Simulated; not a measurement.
# Charge state 0 of Mg_i (void) in GaN (P6_3mc)

Aim: the structure, spin and electronic states of Mg_i (void) in GaN (P6_3mc) with charge 0. The model is a cell of 72 host atoms with 1 Mg put in.

Main program and level: unnamed code; plane-wave PAW DFT, r2SCAN; relaxation and single points of a defect supercell.

### 1. The structure

The cell holds 73 atoms: 36 Ga, 36 N and 1 Mg. Its edges and angles: a = 9.550 Å, b = 9.550 Å, c = 10.368 Å, α = 90.0°, β = 90.0°, γ = 120.0°. It derives from GaN (space group P6_3mc). Nearest the centre at fractional (0.667, 0.667, 0.094): Mg73 at 0.00 Å, N68 at 2.08 Å, Ga70 at 2.08 Å, N60 at 2.08 Å, Ga62 at 2.08 Å, N36 at 2.08 Å, Ga38 at 2.08 Å, N71 at 2.45 Å.

As a file:

```xyz
73
Lattice="9.5498 0.0000 0.0000 -4.7749 8.2704 0.0000 0.0000 0.0000 10.3677" Properties=species:S:1:pos:R:3 pbc="T T T"
Ga    1.5916    0.9189    2.5873
Ga    0.0000    1.8379    5.1792
N     1.5916    0.9189    4.5405
N     0.0000    1.8379    1.9486
Ga    1.5916    0.9189    7.7711
Ga    0.0000    1.8379   10.3630
N     1.5916    0.9189    9.7243
N     0.0000    1.8379    7.1324
Ga    0.0000    3.6757    2.5873
Ga   -1.5916    4.5947    5.1792
N     0.0000    3.6757    4.5405
N    -1.5916    4.5947    1.9486
Ga    0.0000    3.6757    7.7711
Ga   -1.5916    4.5947   10.3630
N     0.0000    3.6757    9.7243
N    -1.5916    4.5947    7.1324
Ga   -1.5916    6.4325    2.5873
Ga   -3.1833    7.3515    5.1792
N    -1.5916    6.4325    4.5405
N    -3.1833    7.3515    1.9486
Ga   -1.5916    6.4325    7.7711
Ga   -3.1833    7.3515   10.3630
N    -1.5916    6.4325    9.7243
N    -3.1833    7.3515    7.1324
Ga    4.7749    0.9189    2.5873
Ga    3.1833    1.8379    5.1792
N     4.7749    0.9189    4.5405
N     3.1833    1.8379    1.9486
Ga    4.7749    0.9189    7.7711
Ga    3.1833    1.8379   10.3630
N     4.7749    0.9189    9.7243
N     3.1833    1.8379    7.1324
Ga    3.1833    3.6757    2.5873
Ga    1.5916    4.5947    5.1792
N     3.1833    3.6757    4.5405
N     1.5916    4.5947    1.9486
Ga    3.1833    3.6757    7.7711
Ga    1.5916    4.5947   10.3630
N     3.1833    3.6757    9.7243
N     1.5916    4.5947    7.1324
Ga    1.5916    6.4325    2.5873
Ga    0.0000    7.3515    5.1792
N     1.5916    6.4325    4.5405
N     0.0000    7.3515    1.9486
Ga    1.5916    6.4325    7.7711
Ga    0.0000    7.3515   10.3630
N     1.5916    6.4325    9.7243
N     0.0000    7.3515    7.1324
Ga    7.9582    0.9189    2.5873
Ga    6.3665    1.8379    5.1792
N     7.9582    0.9189    4.5405
N     6.3665    1.8379    1.9486
Ga    7.9582    0.9189    7.7711
Ga    6.3665    1.8379   10.3630
N     7.9582    0.9189    9.7243
N     6.3665    1.8379    7.1324
Ga    6.3665    3.6757    2.5873
Ga    4.7749    4.5947    5.1792
N     6.3665    3.6757    4.5405
N     4.7749    4.5947    1.9486
Ga    6.3665    3.6757    7.7711
Ga    4.7749    4.5947   10.3630
N     6.3665    3.6757    9.7243
N     4.7749    4.5947    7.1324
Ga    4.7749    6.4325    2.5873
Ga    3.1833    7.3515    5.1792
N     4.7749    6.4325    4.5405
N     3.1833    7.3515    1.9486
Ga    4.7749    6.4325    7.7711
Ga    3.1833    7.3515   10.3630
N     4.7749    6.4325    9.7243
N     3.1833    7.3515    7.1324
Mg    3.1833    5.5136    0.9720
```

The host's dielectric constants go in as inputs: (5.83, 5.83, 6.02) for the electrons alone, (10.10, 10.10, 11.19) with the ions, computed on the host (DFPT, PBEsol, on the r2SCAN cell), and a cell off the functional's own equilibrium shifts the ionic part.

The cell's shortest repeat is 9.5 Å.

### 2. Relaxing the atoms, r2SCAN

Random displacements of about 0.05 Å break the site symmetry at the start, so that the relaxation can reach a distorted minimum if there is one. Forces are taken at one point at (¼, ¼, ¼).

Contents of q0.relax/input.yaml:

```yaml
crystal:
  lattice:
    - [9.54981763, 0.0, 0.0]
    - [-4.77490882, 8.27038467, 0.0]
    - [0.0, 0.0, 10.36766323]
  atoms:
    - { symbol: Ga, position: [0.22222222, 0.11111111, 0.24955312] }
    - { symbol: Ga, position: [0.11111111, 0.22222222, 0.49955312] }
    - { symbol: "N", position: [0.22222222, 0.11111111, 0.43794688] }
    - { symbol: "N", position: [0.11111111, 0.22222222, 0.18794688] }
    - { symbol: Ga, position: [0.22222222, 0.11111111, 0.74955312] }
    - { symbol: Ga, position: [0.11111111, 0.22222222, 0.99955312] }
    - { symbol: "N", position: [0.22222222, 0.11111111, 0.93794688] }
    - { symbol: "N", position: [0.11111111, 0.22222222, 0.68794688] }
    - { symbol: Ga, position: [0.22222222, 0.44444444, 0.24955312] }
    - { symbol: Ga, position: [0.11111111, 0.55555556, 0.49955312] }
    - { symbol: "N", position: [0.22222222, 0.44444444, 0.43794688] }
    - { symbol: "N", position: [0.11111111, 0.55555556, 0.18794688] }
    - { symbol: Ga, position: [0.22222222, 0.44444444, 0.74955312] }
    - { symbol: Ga, position: [0.11111111, 0.55555556, 0.99955312] }
    - { symbol: "N", position: [0.22222222, 0.44444444, 0.93794688] }
    - { symbol: "N", position: [0.11111111, 0.55555556, 0.68794688] }
    - { symbol: Ga, position: [0.22222222, 0.77777778, 0.24955312] }
    - { symbol: Ga, position: [0.11111111, 0.88888889, 0.49955312] }
    - { symbol: "N", position: [0.22222222, 0.77777778, 0.43794688] }
    - { symbol: "N", position: [0.11111111, 0.88888889, 0.18794688] }
    - { symbol: Ga, position: [0.22222222, 0.77777778, 0.74955312] }
    - { symbol: Ga, position: [0.11111111, 0.88888889, 0.99955312] }
    - { symbol: "N", position: [0.22222222, 0.77777778, 0.93794688] }
    - { symbol: "N", position: [0.11111111, 0.88888889, 0.68794688] }
    - { symbol: Ga, position: [0.55555556, 0.11111111, 0.24955312] }
    - { symbol: Ga, position: [0.44444444, 0.22222222, 0.49955312] }
    - { symbol: "N", position: [0.55555556, 0.11111111, 0.43794688] }
    - { symbol: "N", position: [0.44444444, 0.22222222, 0.18794688] }
    - { symbol: Ga, position: [0.55555556, 0.11111111, 0.74955312] }
    - { symbol: Ga, position: [0.44444444, 0.22222222, 0.99955312] }
    - { symbol: "N", position: [0.55555556, 0.11111111, 0.93794688] }
    - { symbol: "N", position: [0.44444444, 0.22222222, 0.68794688] }
    - { symbol: Ga, position: [0.55555556, 0.44444444, 0.24955312] }
    - { symbol: Ga, position: [0.44444444, 0.55555556, 0.49955312] }
    - { symbol: "N", position: [0.55555556, 0.44444444, 0.43794688] }
    - { symbol: "N", position: [0.44444444, 0.55555556, 0.18794688] }
    - { symbol: Ga, position: [0.55555556, 0.44444444, 0.74955312] }
    - { symbol: Ga, position: [0.44444444, 0.55555556, 0.99955312] }
    - { symbol: "N", position: [0.55555556, 0.44444444, 0.93794688] }
    - { symbol: "N", position: [0.44444444, 0.55555556, 0.68794688] }
    - { symbol: Ga, position: [0.55555556, 0.77777778, 0.24955312] }
    - { symbol: Ga, position: [0.44444444, 0.88888889, 0.49955312] }
    - { symbol: "N", position: [0.55555556, 0.77777778, 0.43794688] }
    - { symbol: "N", position: [0.44444444, 0.88888889, 0.18794688] }
    - { symbol: Ga, position: [0.55555556, 0.77777778, 0.74955312] }
    - { symbol: Ga, position: [0.44444444, 0.88888889, 0.99955312] }
    - { symbol: "N", position: [0.55555556, 0.77777778, 0.93794688] }
    - { symbol: "N", position: [0.44444444, 0.88888889, 0.68794688] }
    - { symbol: Ga, position: [0.88888889, 0.11111111, 0.24955312] }
    - { symbol: Ga, position: [0.77777778, 0.22222222, 0.49955312] }
    - { symbol: "N", position: [0.88888889, 0.11111111, 0.43794688] }
    - { symbol: "N", position: [0.77777778, 0.22222222, 0.18794688] }
    - { symbol: Ga, position: [0.88888889, 0.11111111, 0.74955312] }
    - { symbol: Ga, position: [0.77777778, 0.22222222, 0.99955312] }
    - { symbol: "N", position: [0.88888889, 0.11111111, 0.93794688] }
    - { symbol: "N", position: [0.77777778, 0.22222222, 0.68794688] }
    - { symbol: Ga, position: [0.88888889, 0.44444444, 0.24955312] }
    - { symbol: Ga, position: [0.77777778, 0.55555556, 0.49955312] }
    - { symbol: "N", position: [0.88888889, 0.44444444, 0.43794688] }
    - { symbol: "N", position: [0.77777778, 0.55555556, 0.18794688] }
    - { symbol: Ga, position: [0.88888889, 0.44444444, 0.74955312] }
    - { symbol: Ga, position: [0.77777778, 0.55555556, 0.99955312] }
    - { symbol: "N", position: [0.88888889, 0.44444444, 0.93794688] }
    - { symbol: "N", position: [0.77777778, 0.55555556, 0.68794688] }
    - { symbol: Ga, position: [0.88888889, 0.77777778, 0.24955312] }
    - { symbol: Ga, position: [0.77777778, 0.88888889, 0.49955312] }
    - { symbol: "N", position: [0.88888889, 0.77777778, 0.43794688] }
    - { symbol: "N", position: [0.77777778, 0.88888889, 0.18794688] }
    - { symbol: Ga, position: [0.88888889, 0.77777778, 0.74955312] }
    - { symbol: Ga, position: [0.77777778, 0.88888889, 0.99955312] }
    - { symbol: "N", position: [0.88888889, 0.77777778, 0.93794688] }
    - { symbol: "N", position: [0.77777778, 0.88888889, 0.68794688] }
    - { symbol: Mg, position: [0.666667, 0.666667, 0.09375] }
  host:
    repeats: [3, 3, 2]
    atoms:
      - { symbol: Ga, position: [0.66666667, 0.33333333, 0.49910624] }
      - { symbol: Ga, position: [0.33333333, 0.66666667, 0.99910624] }
      - { symbol: "N", position: [0.66666667, 0.33333333, 0.87589376] }
      - { symbol: "N", position: [0.33333333, 0.66666667, 0.37589376] }
basis:
  ecutwfc: 500
  xc_grid: 2
hamiltonian:
  xc: r2scan
  pseudopotentials: { kind: paw, paw: { folder: soft_1 } }
kpoints:
  mp_grid: { grid: [1, 1, 1], shift: [0.25, 0.25, 0.25] }
scf:
  occupations: { method: fixed }
  max_iter: 80
output:
  forces: true
  charged_corrections:
    epsilon: [5.83, 5.83, 6.02]
    static_epsilon: [10.1, 10.1, 11.19]
    defect_position: [0.666667, 0.666667, 0.09375]
relax:
  f_tol: 0.02
  max_steps: 80
  random_displacement: { amplitude: 0.05, seed: 1710 }
checkpoint:
  write: "../q0.relax.run"
  compress: false
  write_wavefunctions: true
  write_every: 100000
```

Command:

```sh
$ dft run input.yaml --threads 4 --pin off --max-ram 15073MiB --backend cpu --events-out ev --progress --plain --runs-dir out
```

Numbers of over 12 decimals in the logs are rounded to 6 here.

What it wrote:

```text
[... repeated set-up lines and file paths are left out, and long positions are rounded to six places ...]
Engine: dft, aarch64-unknown-linux-gnu
Pseudopotentials: kind: paw
Pseudopotential: Ga, paw, valence charge 13, recommended cutoff 500 eV (meta_gga), soft_1/Ga.paw
Pseudopotential: N, paw, valence charge 5, recommended cutoff 500 eV (meta_gga), soft_1/N.paw
Pseudopotential: Mg, paw, valence charge 10, recommended cutoff 500 eV (meta_gga), soft_1/Mg.paw
Functional definition: r2SCAN
  parameter k0 = 0.174
  parameter k1 = 0.065
  parameter a1 = 4.9479
  exchange = r2scan_x(k0 = k0, k1 = k1, a1 = a1)
  correlation = r2scan_c
Crystal: 73 atoms, lattice volume = 818.845 Å³
Basis set: ecut = 500 eV, 20899 PW (Γ), exchange–correlation on 144×144×160 points (8 copies of the dense FFT grid, shifted against one another)
Bands: 402, of which v1, the nominal top of the filled ones, is band 329 counted from 1 (328 counted from 0)
Symmetry: 1 space group operations
k-points: 1
Non-local potential: Ga, projectors of the file, l = 0: 2, l = 1: 2, l = 2: 3, l = 3: 1
Non-local potential: N, projectors of the file, l = 0: 2, l = 1: 2, l = 2: 1
Non-local potential: Mg, projectors of the file, l = 0: 3, l = 1: 2, l = 2: 1
PAW form: soft (Blöchl's): semilocal exchange-correlation on the pseudo side does not see the compensation charge
PAW frozen core: Ga, regenerated for the run's functional (the file was generated under x = pbe(κ = 0.804, μ = 0.219515), c = pbe(β = 0.066725))
PAW frozen core: N, regenerated for the run's functional (the file was generated under x = pbe(κ = 0.804, μ = 0.219515), c = pbe(β = 0.066725))
PAW frozen core: Mg, regenerated for the run's functional (the file was generated under x = pbe(κ = 0.804, μ = 0.219515), c = pbe(β = 0.066725))
PAW one-centre angular grid: Ga, 590 points (default); XC on 160 Gauss nodes
PAW one-centre angular grid: N, 302 points (default); XC on 160 Gauss nodes
PAW one-centre angular grid: Mg, 302 points (default); XC on 224 Gauss nodes
Initial density: superposition of atomic densities (chi_scale 0.1, normalization cell, long waves kept (reshape's long-wave potential 0.30 eV rms))
Initial wavefunctions: pseudopotential atomic-orbital guess
Functional: x = r2scan, c = r2scan; τ floored in thin density (d = 2e-4 eV/Å³)
SCF iter   1: F=—  HF=-152283.237526 eV  |F-HF|=—  |Δ(HF+E_count)|=         —  Δρ=1.14e-1  dr2=9.10e1  dr2_τ=1.02e1  ethr=3.10e-3  ⟨swp⟩=5.0  Hψ=1132  notcnv=0  defer=70
preconditioner: auto → Resta (q_TF=auto, 2.631 Å⁻¹)  ε∞=4.4  [insulator: Δε(μ)=1.027 eV  Ē_g=17.830 eV  n_scr=236 (ndim 8)  ℏωp=33.1 eV  f_vac=0.000  ε∞_Penn≈4.4]
SCF iter   2: F=—  HF=-152264.411205 eV  |F-HF|=—  |Δ(HF+E_count)|=    1.88e1  Δρ=5.07e-2  dr2=1.26e1  dr2_τ=1.27e0  ethr=3.10e-3  ⟨swp⟩=3.0  Hψ=771  notcnv=0  defer=70
SCF iter   3: F=—  HF=-152265.741186 eV  |F-HF|=—  |Δ(HF+E_count)|=    1.33e0  Δρ=1.74e-2  dr2=1.89e0  dr2_τ=1.33e-1  ethr=1.91e-3  ⟨swp⟩=4.0  Hψ=448  notcnv=0  defer=70
SCF iter   4: F=—  HF=-152265.675812 eV  |F-HF|=—  |Δ(HF+E_count)|=   6.54e-2  Δρ=3.78e-3  dr2=9.53e-2  dr2_τ=8.85e-3  ethr=2.88e-4  ⟨swp⟩=2.0  Hψ=656  notcnv=0  defer=71
SCF iter   5: F=—  HF=-152265.711936 eV  |F-HF|=—  |Δ(HF+E_count)|=   3.61e-2  Δρ=2.38e-3  dr2=3.56e-2  dr2_τ=2.99e-3  ethr=1.45e-5  ⟨swp⟩=3.0  Hψ=771  notcnv=0  defer=71
SCF iter   6: F=—  HF=-152265.704249 eV  |F-HF|=—  |Δ(HF+E_count)|=   7.69e-3  Δρ=3.80e-4  dr2=1.77e-3  dr2_τ=7.80e-5  ethr=5.42e-6  ⟨swp⟩=3.0  Hψ=663  notcnv=0  defer=71
SCF iter   7: F=—  HF=-152265.704343 eV  |F-HF|=—  |Δ(HF+E_count)|=   9.31e-5  Δρ=1.43e-4  dr2=1.62e-4  dr2_τ=1.36e-5  ethr=2.69e-7  ⟨swp⟩=2.0  Hψ=733  notcnv=0  defer=71
SCF iter   8: F=—  HF=-152265.704431 eV  |F-HF|=—  |Δ(HF+E_count)|=   8.82e-5  Δρ=6.89e-5  dr2=3.17e-5  dr2_τ=3.78e-6  ethr=2.46e-8  ⟨swp⟩=2.0  Hψ=659  notcnv=0  defer=71
SCF iter   9: F=-152265.704445 eV  HF=-152265.704446 eV  |F-HF|=7.79e-7  |Δ(HF+E_count)|=   1.51e-5  Δρ=2.06e-5  dr2=3.23e-6  dr2_τ=1.72e-7  ethr=1.52e-9  ⟨swp⟩=4.0  Hψ=1393  notcnv=0
SCF 1 converged in 9 iterations: F = -152265.704445 eV  dr2 = 3.23e-6
  greatest PAW one-centre occupation: 1.000 electrons in one spin orbital (limit 2), on the Mg atom at site 72 (counted from 0), in its partial waves of l = 0
relax step   1: F+E_penalty+E_count = -152265.70444507 eV  Δ(F+E_penalty+E_count) = +0.000e0 eV  max|allowed force component| = 7.788e0 eV/Å  Δτ_max = 0.0000 Å  (9 SCF iters, dr2 threshold 1.00e-5 eV, accepted)
[... the SCF cycles and remarks between the steps are left out from here to the last step ...]
relax step   2: F+E_penalty+E_count = -152270.03676245 eV  Δ(F+E_penalty+E_count) = -4.332e0 eV  max|allowed force component| = 2.643e0 eV/Å  Δτ_max = 0.1964 Å  (7 SCF iters, dr2 threshold 1.00e-4 eV, accepted)
relax step   3: F+E_penalty+E_count = -152270.97714409 eV  Δ(F+E_penalty+E_count) = -9.404e-1 eV  max|allowed force component| = 4.299e-1 eV/Å  Δτ_max = 0.1155 Å  (6 SCF iters, dr2 threshold 1.00e-4 eV, accepted)
relax step   4: F+E_penalty+E_count = -152271.02472172 eV  Δ(F+E_penalty+E_count) = -4.758e-2 eV  max|allowed force component| = 1.489e-1 eV/Å  Δτ_max = 0.0226 Å  (5 SCF iters, dr2 threshold 1.15e-5 eV, accepted)
relax step   5: F+E_penalty+E_count = -152271.02946211 eV  Δ(F+E_penalty+E_count) = -4.740e-3 eV  max|allowed force component| = 1.228e-1 eV/Å  Δτ_max = 0.0395 Å  (6 SCF iters, dr2 threshold 1.39e-6 eV, accepted)
relax step   6: F+E_penalty+E_count = -152271.03164058 eV  Δ(F+E_penalty+E_count) = -2.178e-3 eV  max|allowed force component| = 4.572e-2 eV/Å  Δτ_max = 0.0170 Å  (6 SCF iters, dr2 threshold 1.81e-6 eV, accepted)
SCF iter   1: F=—  HF=-152271.031197 eV  |F-HF|=—  |Δ(HF+E_count)|=         —  Δρ=6.73e-4  dr2=1.35e-3  dr2_τ=3.29e-3  ethr=2.05e-6  ⟨swp⟩=4.0  Hψ=906  notcnv=0  defer=71
SCF iter   2: F=—  HF=-152271.032332 eV  |F-HF|=—  |Δ(HF+E_count)|=   1.13e-3  Δρ=3.51e-4  dr2=3.34e-4  dr2_τ=5.38e-6  ethr=2.05e-7  ⟨swp⟩=2.0  Hψ=766  notcnv=0  defer=71
SCF iter   3: F=—  HF=-152271.032343 eV  |F-HF|=—  |Δ(HF+E_count)|=   1.13e-5  Δρ=5.47e-5  dr2=2.65e-5  dr2_τ=2.85e-6  ethr=5.08e-8  ⟨swp⟩=2.0  Hψ=659  notcnv=0  defer=68
SCF iter   4: F=—  HF=-152271.032866 eV  |F-HF|=—  |Δ(HF+E_count)|=   5.23e-4  Δρ=2.80e-5  dr2=5.81e-6  dr2_τ=8.95e-7  ethr=4.03e-9  ⟨swp⟩=2.0  Hψ=659  notcnv=0  defer=68
SCF iter   5: F=—  HF=-152271.032866 eV  |F-HF|=—  |Δ(HF+E_count)|=   1.89e-7  Δρ=8.56e-6  dr2=5.52e-7  dr2_τ=1.99e-8  ethr=8.84e-10  ⟨swp⟩=2.0  Hψ=659  notcnv=0  defer=68
SCF iter   6: F=-152271.032866 eV  HF=-152271.032866 eV  |F-HF|=4.77e-8  |Δ(HF+E_count)|=   1.30e-7  Δρ=2.60e-6  dr2=4.17e-8  dr2_τ=3.25e-9  ethr=1.52e-11  ⟨swp⟩=4.0  Hψ=1393  notcnv=0
SCF 7 converged in 6 iterations: F = -152271.032866 eV  dr2 = 4.17e-8
relax step   7: F+E_penalty+E_count = -152271.03286624 eV  Δ(F+E_penalty+E_count) = -1.226e-3 eV  max|allowed force component| = 1.094e-2 eV/Å  Δτ_max = 0.0048 Å  (6 SCF iters, accepted)
NSCF: frozen V_eff on 1 k-points
the band table was solved once a step of the walk had ended and its energy, with any forces and stress, was formed, with the checks that follow a solve (1544 applications of the Hamiltonian). They found nothing against the state; [...]
iter 1 solved again at ethr=6.33e-12 eV; its pass at ethr=3.10e-3 eV (dr2=4.17e-8 eV) is discarded
SCF iter   1: F=—  HF=-152271.032866 eV  |F-HF|=—  |Δ(HF+E_count)|=         —  Δρ=2.60e-6  dr2=4.17e-8  dr2_τ=3.25e-9  ethr=6.33e-12  ⟨swp⟩=1.0  Hψ=1118  notcnv=0
SCF iter   2: F=-152271.032866 eV  HF=-152271.032866 eV  |F-HF|=5.91e-9  |Δ(HF+E_count)|=   1.05e-8  Δρ=1.20e-6  dr2=9.65e-9  dr2_τ=6.03e-10  ethr=6.33e-12  ⟨swp⟩=4.0  Hψ=1081  notcnv=0
SCF 8 converged in 2 iterations: F = -152271.032866 eV  dr2 = 9.65e-9
NSCF: frozen V_eff on 1 k-points
the band table was solved once a step of the walk had ended and its energy, with any forces and stress, was formed, with the checks that follow a solve (1132 applications of the Hamiltonian). They found nothing against the state; [...]
SCF converged after 2 iterations
Free energy (F): -152271.032866 eV
Harris-Foulkes:  -152271.032866 eV  (|F-HF|=5.91e-9)
Internal energy: -152271.032866 eV  (E = F + TS)
E sigma→0 (E₀):  -152271.032866 eV
Fermi energy:    13.399246 eV
--- Per-component energies (eV) ---
  E_band       = -729.990220
  E_kinetic    = 8752.435027
  E_local      = -52096.332483  (includes V_loc(G=0)·N_el)
  E_nonlocal   = -1717.863513
  E_hartree    = 32727.884558
  E_xc         = -4209.809934
  E_vxc        = -5097.340058  (∫ρ·V_xc dr)
  E_paw        = -77379.620344  (= ΣΔE_a)
  E_vpaw       = -16305.086116  (= ΣTr[D̂ρ^β])
  E_aug_tail   = 0.000960  (compensation charges beyond the density's cutoff)
  E_vtau       = 278.426106  (kinetic-family band-sum trace: ∫τ·v_τ [+ j·A + Jᵃ·Aᵃ] dr)
  E_ewald      = -58323.126244
  E_core_change = -24.600893  (= ΣΔE_core)
  E_smearing   = -0.000000  (= −TS)
  E_closure    = 0.000000  (closes the sum)
  Σ components = -152271.032866   (vs F -152271.032866, Δ=0.00e0)
--- Forces (eV/Å), atoms counted from 1 ---
  atom   1  Ga     0.00095272     0.00069706    -0.00030365
  atom   2  Ga     0.00000685    -0.00184220    -0.00490471
  [... 33 atoms left out ...]
  atom  36  N      0.00335329     0.00188833    -0.00203479
  [... 1 atom left out ...]
  atom  38  Ga     0.00478791     0.00382154     0.00907152
  [... 2 atoms left out ...]
  atom  41  Ga    -0.00015499     0.00201894     0.00081233
  [... 18 atoms left out ...]
  atom  60  N     -0.00740825     0.00114580     0.00091548
  [... 1 atom left out ...]
  atom  62  Ga    -0.00716656     0.00342971     0.00165635
  [... 2 atoms left out ...]
  atom  65  Ga    -0.00250458     0.00111019     0.00301138
  [... 2 atoms left out ...]
  atom  68  N     -0.00035017    -0.01095575    -0.00009428
  [... 1 atom left out ...]
  atom  70  Ga    -0.00104189    -0.00799939     0.00323505
  atom  71  N     -0.00317633    -0.00267482     0.00092993
  [... 1 atom left out ...]
  atom  73  Mg     0.00394111     0.00213908    -0.00697059
  max |Σ_I F_I| component: 4.46e-3 eV/Å
--- Band table (eV) ---
  k-point 0: bands = ["-67.8383", "-32.9783", "-32.9628", "-32.9620", [... 394 left out ...] "18.8817", "18.9356", "19.0902", "19.2283"]
--- Relaxed structure (7 steps of the walk, 7 accepted, 0 SCFs on fresh bases) ---
  F+E_penalty+E_count = -152271.03286624 eV   max|allowed force component| = 1.094e-2 eV/Å
  atoms:
    - { symbol: Ga, position: [0.221949, 0.110496, 0.251244] }
    - { symbol: Ga, position: [0.111147, 0.221191, 0.496961] }
    [... 33 atoms left out ...]
    - { symbol: N, position: [0.447011, 0.557032, 0.185290] }
    [... 1 atom left out ...]
    - { symbol: Ga, position: [0.418881, 0.542733, 0.985630] }
    [... 2 atoms left out ...]
    - { symbol: Ga, position: [0.548824, 0.783417, 0.259475] }
    [... 18 atoms left out ...]
    - { symbol: N, position: [0.775733, 0.556928, 0.185684] }
    [... 1 atom left out ...]
    - { symbol: Ga, position: [0.790725, 0.542667, 0.986214] }
    [... 2 atoms left out ...]
    - { symbol: Ga, position: [0.900736, 0.783256, 0.259574] }
    [... 2 atoms left out ...]
    - { symbol: N, position: [0.775355, 0.885062, 0.185172] }
    [... 1 atom left out ...]
    - { symbol: Ga, position: [0.790098, 0.913591, 0.985397] }
    - { symbol: N, position: [0.883892, 0.774639, 0.942065] }
    [... 1 atom left out ...]
    - { symbol: Mg, position: [0.666197, 0.666045, 0.096720] }
```

It took 4.1 min on 4 threads of Arm Neoverse V1, shared host; peak memory 2.8 GiB.

[end of part 1 of 2]

[Logs are printed without paths, hosts, clocks, repeated set-up lines and the standing remarks that a program may print on its own settings, such as how far it seeks lower states.]

[Hosts, paths, dates, database ids (printed as entryN), source tags and the programs' standing remarks are cut or masked in the printed files.]

[A defect's name tells the site on which it was built; relaxed atoms can leave that site.]

[For some hosts the program warned that the k-mesh of the response run may be too coarse for force constants and the static dielectric constant; such warnings are not shown here.]
